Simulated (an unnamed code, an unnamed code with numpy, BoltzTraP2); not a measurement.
# Carriers in CrAgO2, part 2 of 2

Wanted: the gap, valleys, effective masses and constant-relaxation-time transport of CrAgO2.

unnamed code; DFT PBEsol+U, scalar-relativistic, plane waves, PAW.

So far. Step 5 (Band mesh and path): No band crosses the Fermi level on this path. Step 8 (Curvature at the band edges): The refined gap is 1.614 eV, 7 meV under the value on the ground-state mesh, which misses an extremum.

## (9) Boltzmann transport at constant relaxation time

The bands are interpolated by star functions and summed on a fine mesh. With rigid bands and one relaxation time τ, the Seebeck coefficient is free of τ and the conductivities scale with it.

This step: DFT PBEsol+U, scalar-relativistic, plane waves, PAW (unnamed code with numpy post-processing).

This step gave:

```
hole density-of-states mass at 300 K     : 7.29 m_e, all valleys
electron density-of-states mass at 300 K : 1.63 m_e, all valleys; rough where light
gap used                                 : 1.614 eV
```

Rigid bands, constant relaxation time; rows that the mesh does not resolve are left out; y agrees with x. Transport, by row, the first 40 of 48 rows:

| T (K) | doping (cm^-3, + holes) | mu - E_VBM (eV) | S x (uV/K) | S z (uV/K) | sigma/tau x (1/(Ω m s)) | sigma/tau z (1/(Ω m s)) | kappa_e/tau x (W/(m K s)) | kappa_e/tau z (W/(m K s)) | S² sigma/tau x (W/(m K² s)) | S² sigma/tau z (W/(m K² s)) | R_H, B along z (cm³/C) | Lorenz number (1e-8 V²/K²) | conductivity mass (m_e) | minority/majority carriers | mean S with tau ~ 1/DOS (uV/K) |
| --- | --- | --- | --- | --- | --- | --- | --- | --- | --- | --- | --- | --- | --- | --- | --- |
| 300 | -1.00e21 | 1.817 | -51.2 | -52.2 | 3.22e19 | 4.75e19 | 2.25e14 | 3.30e14 | 8.45e10 | 1.29e11 | -0.00598 | 2.32 | 0.755 | 1.50e-31 | -27 |
| 300 | -3.00e20 | 1.704 | -102.9 | -106.5 | 1.06e19 | 1.51e19 | 6.73e13 | 9.59e13 | 1.12e11 | 1.71e11 | -0.0197 | 2.12 | 0.701 | 3.90e-29 | -70.9 |
| 300 | -1.00e20 | 1.647 | -174.5 | -180.5 | 3.65e18 | 5.03e18 | 2.15e13 | 2.98e13 | 1.11e11 | 1.64e11 | -0.0578 | 1.97 | 0.686 | 1.10e-27 | -135.5 |
| 300 | -3.00e19 | 1.605 | -268.3 | -275.9 | 1.11e18 | 1.50e18 | 6.26e12 | 8.57e12 | 8.01e10 | 1.14e11 | -0.19 | 1.89 | 0.681 | 1.80e-26 | -224.4 |
| 300 | -1.00e19 | 1.573 | -359.8 | -368.1 | 3.73e17 | 4.98e17 | 2.07e12 | 2.82e12 | 4.83e10 | 6.75e10 | -0.568 | 1.86 | 0.679 | 1.90e-25 | -314 |
| 300 | -3.00e18 | 1.541 | -462.4 | -470.9 | 1.12e17 | 1.49e17 | 6.18e11 | 8.41e11 | 2.40e10 | 3.31e10 | -1.89 | 1.85 | 0.679 | 2.20e-24 | -415.8 |
| 300 | -1.00e18 | 1.512 | -556.7 | -565.3 | 3.74e16 | 4.98e16 | 2.06e11 | 2.80e11 | 1.16e10 | 1.59e10 | -5.66 | 1.85 | 0.679 | 2.00e-23 | -509.9 |
| 300 | -1.00e17 | 1.452 | -755 | -763.6 | 3.74e15 | 4.97e15 | 2.06e10 | 2.80e10 | 2.13e9 | 2.90e9 | -56.6 | 1.85 | 0.679 | 2.00e-21 | -708.1 |
| 300 | 1.00e17 | 0.2199 | 907.2 | 899.7 | 1.42e15 | 1.05e15 | 6.73e9 | 4.49e9 | 1.17e9 | 8.52e8 | 26.8 | 1.54 | 2.17 | 2.00e-21 | 895.7 |
| 300 | 1.00e18 | 0.1603 | 708.8 | 701.3 | 1.42e16 | 1.05e16 | 6.73e10 | 4.49e10 | 7.13e9 | 5.18e9 | 2.68 | 1.54 | 2.17 | 2.00e-23 | 697.2 |
| 300 | 3.00e18 | 0.1318 | 614.1 | 606.6 | 4.26e16 | 3.16e16 | 2.02e11 | 1.35e11 | 1.61e10 | 1.16e10 | 0.891 | 1.54 | 2.17 | 2.20e-24 | 602.6 |
| 300 | 1.00e19 | 0.1005 | 510.4 | 502.9 | 1.42e17 | 1.05e17 | 6.75e11 | 4.50e11 | 3.70e10 | 2.66e10 | 0.267 | 1.54 | 2.17 | 2.00e-25 | 498.9 |
| 300 | 3.00e19 | 0.0716 | 415.8 | 408.3 | 4.26e17 | 3.15e17 | 2.03e12 | 1.35e12 | 7.36e10 | 5.26e10 | 0.0885 | 1.55 | 2.17 | 2.10e-26 | 404.4 |
| 300 | 1.00e20 | 0.0386 | 312.5 | 304.7 | 1.42e18 | 1.05e18 | 6.89e12 | 4.58e12 | 1.39e11 | 9.72e10 | 0.026 | 1.58 | 2.18 | 1.80e-27 | 301.2 |
| 300 | 3.00e20 | 0.0047 | 219.3 | 210.9 | 4.25e18 | 3.11e18 | 2.16e13 | 1.42e13 | 2.04e11 | 1.38e11 | 0.00817 | 1.65 | 2.18 | 1.60e-28 | 208.4 |
| 300 | 1.00e21 | -0.0476 | 123.3 | 112.7 | 1.42e19 | 9.98e18 | 8.12e13 | 5.17e13 | 2.15e11 | 1.27e11 | 0.00181 | 1.86 | 2.21 | 6.40e-30 | 114.8 |
| 600 | -1.00e21 | 1.804 | -98.7 | -99.1 | 3.12e19 | 4.60e19 | 4.06e14 | 5.82e14 | 3.04e11 | 4.51e11 | -0.00598 | 2.14 | 0.78 | 7.20e-16 | -56.2 |
| 600 | -3.00e20 | 1.679 | -173.7 | -176.8 | 1.01e19 | 1.46e19 | 1.19e14 | 1.70e14 | 3.04e11 | 4.55e11 | -0.0198 | 1.96 | 0.73 | 2.70e-14 | -128.1 |
| 600 | -1.00e20 | 1.601 | -258.2 | -262.7 | 3.45e18 | 4.91e18 | 3.89e13 | 5.50e13 | 2.30e11 | 3.39e11 | -0.059 | 1.87 | 0.716 | 3.60e-13 | -210.1 |
| 600 | -3.00e19 | 1.532 | -358.2 | -363.3 | 1.04e18 | 1.48e18 | 1.16e13 | 1.63e13 | 1.34e11 | 1.95e11 | -0.196 | 1.84 | 0.711 | 4.60e-12 | -308.7 |
| 600 | -1.00e19 | 1.473 | -451.7 | -457 | 3.49e17 | 4.92e17 | 3.84e12 | 5.40e12 | 7.12e10 | 1.03e11 | -0.587 | 1.83 | 0.71 | 4.30e-11 | -401.8 |
| 600 | -3.00e18 | 1.41 | -555 | -560.5 | 1.05e17 | 1.48e17 | 1.15e12 | 1.62e12 | 3.23e10 | 4.64e10 | -1.96 | 1.83 | 0.71 | 4.90e-10 | -505 |
| 600 | -1.00e18 | 1.353 | -649.6 | -655 | 3.50e16 | 4.92e16 | 3.83e11 | 5.39e11 | 1.48e10 | 2.11e10 | -5.87 | 1.83 | 0.709 | 4.40e-9 | -599.5 |
| 600 | -1.00e17 | 1.234 | -848 | -853.4 | 3.50e15 | 4.92e15 | 3.83e10 | 5.39e10 | 2.51e9 | 3.59e9 | -58.6 | 1.83 | 0.709 | 4.40e-7 | -797.9 |
| 600 | 1.00e17 | 0.4769 | 974.1 | 952.4 | 1.44e15 | 9.56e14 | 1.37e10 | 6.50e9 | 1.36e9 | 8.67e8 | 12.8 | 1.47 | 2.21 | 4.40e-7 | 966.3 |
| 600 | 1.00e18 | 0.3579 | 775.6 | 754 | 1.44e16 | 9.55e15 | 1.37e11 | 6.49e10 | 8.63e9 | 5.43e9 | 1.28 | 1.47 | 2.21 | 4.40e-9 | 767.9 |
| 600 | 3.00e18 | 0.301 | 681 | 659.3 | 4.30e16 | 2.87e16 | 4.10e11 | 1.95e11 | 2.00e10 | 1.25e10 | 0.425 | 1.47 | 2.21 | 4.90e-10 | 673.3 |
| 600 | 1.00e19 | 0.2386 | 577.2 | 555.6 | 1.44e17 | 9.55e16 | 1.37e12 | 6.50e11 | 4.78e10 | 2.95e10 | 0.127 | 1.48 | 2.21 | 4.40e-11 | 569.5 |
| 600 | 3.00e19 | 0.1813 | 482.6 | 460.8 | 4.30e17 | 2.86e17 | 4.11e12 | 1.95e12 | 1.00e11 | 6.08e10 | 0.0419 | 1.48 | 2.21 | 4.80e-12 | 475 |
| 600 | 1.00e20 | 0.1173 | 379 | 356.9 | 1.44e18 | 9.51e17 | 1.38e13 | 6.53e12 | 2.06e11 | 1.21e11 | 0.0121 | 1.49 | 2.21 | 4.20e-13 | 371.6 |
| 600 | 3.00e20 | 0.0554 | 284.9 | 261.9 | 4.31e18 | 2.82e18 | 4.23e13 | 1.98e13 | 3.50e11 | 1.94e11 | 0.00358 | 1.52 | 2.22 | 4.20e-14 | 278 |
| 600 | 1.00e21 | -0.0257 | 183.4 | 156.8 | 1.45e19 | 9.05e18 | 1.51e14 | 6.77e13 | 4.86e11 | 2.22e11 | 5.83e-4 | 1.62 | 2.23 | 2.60e-15 | 178.3 |
| 900 | -1.00e21 | 1.779 | -140.8 | -138.2 | 2.98e19 | 4.35e19 | 5.66e14 | 7.64e14 | 5.91e11 | 8.30e11 | -0.006 | 2.04 | 0.82 | 1.70e-10 | -83.4 |
| 900 | -3.00e20 | 1.636 | -225.1 | -225.4 | 9.53e18 | 1.38e19 | 1.68e14 | 2.29e14 | 4.83e11 | 7.01e11 | -0.02 | 1.91 | 0.772 | 3.50e-9 | -168.6 |
| 900 | -1.00e20 | 1.536 | -313.5 | -314.9 | 3.24e18 | 4.67e18 | 5.55e13 | 7.57e13 | 3.18e11 | 4.63e11 | -0.0597 | 1.86 | 0.758 | 3.90e-8 | -256.6 |
| 900 | -3.00e19 | 1.437 | -414.9 | -416.7 | 9.80e17 | 1.41e18 | 1.66e13 | 2.26e13 | 1.69e11 | 2.44e11 | -0.199 | 1.84 | 0.753 | 4.70e-7 | -357.8 |
| 900 | -1.00e19 | 1.35 | -508.9 | -510.9 | 3.27e17 | 4.70e17 | 5.52e12 | 7.53e12 | 8.47e10 | 1.23e11 | -0.596 | 1.84 | 0.752 | 4.30e-6 | -451.7 |
| 900 | -3.00e18 | 1.256 | -612.4 | -614.4 | 9.82e16 | 1.41e17 | 1.66e12 | 2.26e12 | 3.68e10 | 5.32e10 | -1.99 | 1.84 | 0.752 | 4.80e-5 | -555.2 |
| 900 | -1.00e18 | 1.17 | -706.6 | -708.8 | 3.28e16 | 4.70e16 | 5.79e11 | 7.69e11 | 1.64e10 | 2.36e10 | -5.95 | 1.9 | 0.751 | 4.30e-4 | -649.7 |
| 900 | -1.00e17 | 0.9948 | -863.6 | -888.4 | 3.47e15 | 4.93e15 | 3.16e11 | 2.26e11 | 2.59e9 | 3.89e9 | -55.2 | 8.02 | - | 0.04 | -836.2 |

Mean of the diagonal. Table of Seebeck coefficient by p-type doping:

| p-type doping (cm^-3) | 300 K (μV/K) | 600 K (μV/K) | 900 K (μV/K) |
| --- | --- | --- | --- |
| 1.0e17 | 905 | 967 | 748 |
| 1.0e18 | 706 | 768 | 799 |
| 3.0e18 | 612 | 674 | 707 |
| 1.0e19 | 508 | 570 | 604 |
| 3.0e19 | 413 | 475 | 509 |
| 1.0e20 | 310 | 372 | 405 |
| 3.0e20 | 216 | 277 | 311 |
| 1.0e21 | 120 | 174 | 207 |

The density of states has structure finer than the step of the table below, so its rows give means over 0.1 eV, whole bins alone (the curve runs from -1.5 to 3.1 eV). Peaks (eV: height): -1.04: 3.13, -0.54: 3.64, 2.30: 2.28.

Table of density of states by energy, zero at the valence-band maximum; means over each step:

| energy (eV) | density of states (states/eV/cell) |
| --- | --- |
| -1.4 | 3.25 |
| -1.3 | 1.92 |
| -1.2 | 2.55 |
| -1.1 | 2.91 |
| -1.0 | 2.72 |
| -0.9 | 2.67 |
| -0.8 | 2.86 |
| -0.7 | 2.53 |
| -0.6 | 2.47 |
| -0.5 | 2.21 |
| -0.4 | 0.934 |
| -0.3 | 0.878 |
| -0.2 | 0.947 |
| -0.1 | 1.02 |
| 0.0 | 0.450 |
| 0.1 | 0 |
| 0.2 | 0 |
| 0.3 | 0 |
| 0.4 | 0 |
| 0.5 | 0 |
| 0.6 | 0 |
| 0.7 | 0 |
| 0.8 | 0 |
| 0.9 | 0 |
| 1.0 | 0 |
| 1.1 | 0 |
| 1.2 | 0 |
| 1.3 | 0 |
| 1.4 | 0 |
| 1.5 | 0 |
| 1.6 | 0.0319 |
| 1.7 | 0.212 |
| 1.8 | 0.351 |
| 1.9 | 0.492 |
| 2.0 | 0.669 |
| 2.1 | 0.986 |
| 2.2 | 1.58 |
| 2.3 | 2.17 |
| 2.4 | 2.14 |
| 2.5 | 1.69 |
| 2.6 | 1.51 |
| 2.7 | 1.32 |
| 2.8 | 1.17 |
| 2.9 | 1.20 |
| 3.0 | 1.47 |

Settings: bands on 18×18×18 points, 3222 star functions (5 a point), sums on 120×120×120; no shift of the gap.

## (10) The same bands in BoltzTraP2

A public code on the same bands checks the own sums.

This step: DFT PBEsol+U, scalar-relativistic, plane waves, PAW; rigid bands, constant relaxation time (BoltzTraP2 26.3.1).

Command:

```console
btp2 -vv -n 2 interpolate -m 5 -e -0.2 -E 0.2 boltztrap.boltztrap
btp2 -vv -n 2 integrate interpolation.bt2 250:800:250
```

Elapsed: 12 s, on 2 threads of AMD EPYC 9R45, shared host; peak memory 2.6 GiB; 16 s of CPU time.

Resolved: 1.6 or more steps of the interpolation mesh to the thermal or Fermi wavevector, and some 400 points in the thermal shell; interpolated between the rows of .condtens and .halltens to the stated doping; y agrees with x. Transport, by row:

| T (K) | doping (cm^-3, + holes) | mu - E_VBM (eV) | S x (uV/K) | S z (uV/K) | sigma/tau x (1/(Ω m s)) | sigma/tau z (1/(Ω m s)) | kappa_e/tau x (W/(m K s)) | kappa_e/tau z (W/(m K s)) | R_H xyz, B along z (cm³/C) | resolved by the mesh |
| --- | --- | --- | --- | --- | --- | --- | --- | --- | --- | --- |
| 250 | -1.00e21 | 1.818 | -43 | -44.2 | 3.29e19 | 4.78e19 | 1.85e14 | 2.80e14 | -0.00587 | yes |
| 250 | -3.00e20 | 1.706 | -88 | -91.1 | 1.07e19 | 1.52e19 | 5.73e13 | 8.18e13 | -0.0196 | yes |
| 250 | -1.00e20 | 1.652 | -154.6 | -160.6 | 3.69e18 | 5.03e18 | 1.84e13 | 2.55e13 | -0.0574 | no |
| 250 | -3.00e19 | 1.614 | -245.6 | -253 | 1.13e18 | 1.50e18 | 5.34e12 | 7.25e12 | -0.188 | no |
| 250 | -1.00e19 | 1.586 | -336.1 | -344.4 | 3.78e17 | 4.97e17 | 1.76e12 | 2.36e12 | -0.56 | no |
| 250 | -1.00e18 | 1.535 | -532.6 | -541.3 | 3.79e16 | 4.95e16 | 1.75e11 | 2.34e11 | -5.59 | no |
| 250 | 1.00e18 | 0.1298 | 690.5 | 685.4 | 1.42e16 | 1.06e16 | 5.55e10 | 3.85e10 | 2.9 | yes |
| 250 | 1.00e19 | 0.08 | 492.1 | 487.1 | 1.42e17 | 1.06e17 | 5.59e11 | 3.87e11 | 0.29 | yes |
| 250 | 3.00e19 | 0.0558 | 397.5 | 392.4 | 4.26e17 | 3.19e17 | 1.69e12 | 1.17e12 | 0.0961 | yes |
| 250 | 1.00e20 | 0.0278 | 294.1 | 288.8 | 1.42e18 | 1.06e18 | 5.75e12 | 3.97e12 | 0.0283 | yes |
| 250 | 3.00e20 | -0.0017 | 201.2 | 195.2 | 4.26e18 | 3.16e18 | 1.82e13 | 1.25e13 | 0.00892 | yes |
| 250 | 1.00e21 | -0.0497 | 107.7 | 99.6 | 1.41e19 | 1.01e19 | 7.01e13 | 4.65e13 | 0.00203 | yes |
| 500 | -1.00e21 | 1.809 | -83.5 | -84.4 | 3.16e19 | 4.66e19 | 3.48e14 | 5.05e14 | -0.00598 | yes |
| 500 | -3.00e20 | 1.689 | -152.8 | -156.7 | 1.03e19 | 1.48e19 | 1.03e14 | 1.47e14 | -0.0198 | yes |
| 500 | -1.00e20 | 1.619 | -234.9 | -240.3 | 3.52e18 | 4.96e18 | 3.32e13 | 4.70e13 | -0.0586 | yes |
| 500 | -3.00e19 | 1.559 | -333.7 | -339.8 | 1.07e18 | 1.49e18 | 9.84e12 | 1.38e13 | -0.194 | yes |
| 500 | -1.00e19 | 1.509 | -426.9 | -433.3 | 3.57e17 | 4.97e17 | 3.26e12 | 4.59e12 | -0.581 | yes |
| 500 | -1.00e18 | 1.409 | -624.6 | -631.1 | 3.58e16 | 4.97e16 | 3.25e11 | 4.56e11 | -5.8 | yes |
| 500 | 1.00e18 | 0.2901 | 757.9 | 741.7 | 1.42e16 | 9.88e15 | 1.13e11 | 6.04e10 | 1.71 | yes |
| 500 | 1.00e19 | 0.1907 | 559.6 | 543.3 | 1.43e17 | 9.88e16 | 1.13e12 | 6.06e11 | 0.171 | yes |
| 500 | 3.00e19 | 0.1429 | 465 | 448.6 | 4.28e17 | 2.96e17 | 3.41e12 | 1.82e12 | 0.0564 | yes |
| 500 | 1.00e20 | 0.0892 | 361.5 | 344.8 | 1.43e18 | 9.84e17 | 1.15e13 | 6.11e12 | 0.0164 | yes |
| 500 | 3.00e20 | 0.0366 | 267.6 | 250 | 4.28e18 | 2.92e18 | 3.53e13 | 1.86e13 | 0.005 | yes |
| 500 | 1.00e21 | -0.0346 | 167.3 | 146.2 | 1.43e19 | 9.38e18 | 1.27e14 | 6.41e13 | 9.57e-4 | yes |
| 750 | -1.00e21 | 1.793 | -120.4 | -119.5 | 3.06e19 | 4.48e19 | 4.89e14 | 6.83e14 | -0.00599 | yes |
| 750 | -3.00e20 | 1.659 | -200.8 | -203 | 9.82e18 | 1.42e19 | 1.44e14 | 2.02e14 | -0.0199 | yes |
| 750 | -1.00e20 | 1.571 | -287.7 | -291.1 | 3.35e18 | 4.80e18 | 4.73e13 | 6.61e13 | -0.0593 | yes |
| 750 | -3.00e19 | 1.486 | -388.6 | -392.4 | 1.01e18 | 1.45e18 | 1.41e13 | 1.97e13 | -0.197 | yes |
| 750 | -1.00e19 | 1.413 | -482.4 | -486.4 | 3.38e17 | 4.83e17 | 4.69e12 | 6.55e12 | -0.591 | yes |
| 750 | -1.00e18 | 1.264 | -680.4 | -684.4 | 3.39e16 | 4.83e16 | 4.67e11 | 6.52e11 | -5.91 | yes |
| 750 | 1.00e18 | 0.4624 | 796.4 | 767.4 | 1.45e16 | 9.04e15 | 1.72e11 | 7.03e10 | 0.681 | yes |
| 750 | 1.00e19 | 0.3134 | 598.2 | 569.1 | 1.45e17 | 9.04e16 | 1.73e12 | 7.11e11 | 0.0675 | yes |
| 750 | 3.00e19 | 0.2419 | 503.5 | 474.4 | 4.35e17 | 2.71e17 | 5.22e12 | 2.14e12 | 0.0221 | yes |
| 750 | 1.00e20 | 0.1623 | 399.9 | 370.4 | 1.45e18 | 8.99e17 | 1.75e13 | 7.16e12 | 0.00621 | yes |
| 750 | 3.00e20 | 0.0863 | 305.6 | 275.1 | 4.36e18 | 2.67e18 | 5.34e13 | 2.17e13 | 0.00167 | yes |
| 750 | 1.00e21 | -0.01 | 203.4 | 169.2 | 1.46e19 | 8.52e18 | 1.89e14 | 7.44e13 | 5.66e-5 | yes |

## (11) Summary of results

```json
{"gap": "1.614 eV, indirect", "valence-band maximum": "k = (-0.79, -0.5, -0.21)", "conduction-band minimum": "k = (0.09, 0.41, 0.41)", "electron masses (mₑ)": "0.526, 0.625, 1.02", "electron valleys": "6", "hole valleys": "6", "hole masses along [100], from the top branch down (mₑ)": "3.04", "hole masses along [001], from the top branch down (mₑ)": "2.14", "Seebeck coefficient at 300 K, n-type 1e19 cm⁻³ (x, y, z)": "-360, -360, -368 µV/K", "Seebeck coefficient at 300 K, p-type 1e19 cm⁻³ (x, y, z)": "510, 510, 503 µV/K"}
```

In words: CrAgO2 has an indirect gap of 1.61 eV at this level, from k = (-0.79, -0.5, -0.21) to k = (0.09, 0.41, 0.41), with conductivity masses of 0.67 mₑ (from the curvature) for electrons and 2.2 mₑ (thermal average) for holes. The conduction valley is anisotropic: its heaviest mass is 1.9 times its lightest. A second conduction valley lies only 0.012 eV higher, about kT at 300 K or less and within the error of the functional, so it shares the electrons and the place of the minimum is not settled. At 1e20 cm⁻³ and 300 K the power factor over τ is about equal for electrons and holes. Between 1e17 and 1e18 cm⁻³ the Seebeck coefficient of holes falls by 198 µV/K, the (k/e) ln 10 = 198 µV/K a decade of a non-degenerate gas. At 300 K and 1e18 cm⁻³ the holes give a Lorenz number of 1.54e-8 V²/K², against 1.86e-8 for one parabolic band: bands that are flat along one direction or narrow against kT pull it down (1.49e-8 in two dimensions). Semilocal functionals usually give gaps that are too small, and light masses that are too light along with them. Spin–orbit coupling is left out, which can shift and split bands of the heavier elements. The magnetic state is the one reached from the typed moments and may not be the lowest. The cell carries a net moment that comes from the starting order; the ground state may order otherwise, with other bands. Heavy hole masses rest on level differences of a few meV, which the changing plane-wave count disturbs at this cutoff; they can be off by a quarter. With a net moment the two band edges can belong to opposite spins, so this gap need not be an optical one.

[Launcher and loader lines and one remark on files are left out of these logs.]

[Logs are printed without paths, hosts, clocks, repeated set-up lines and the standing remarks that a program may print on its own settings, such as how far it seeks lower states.]

[Hosts, paths, dates, database ids (printed as entryN), source tags and the programs' standing remarks are cut or masked in the printed files.]
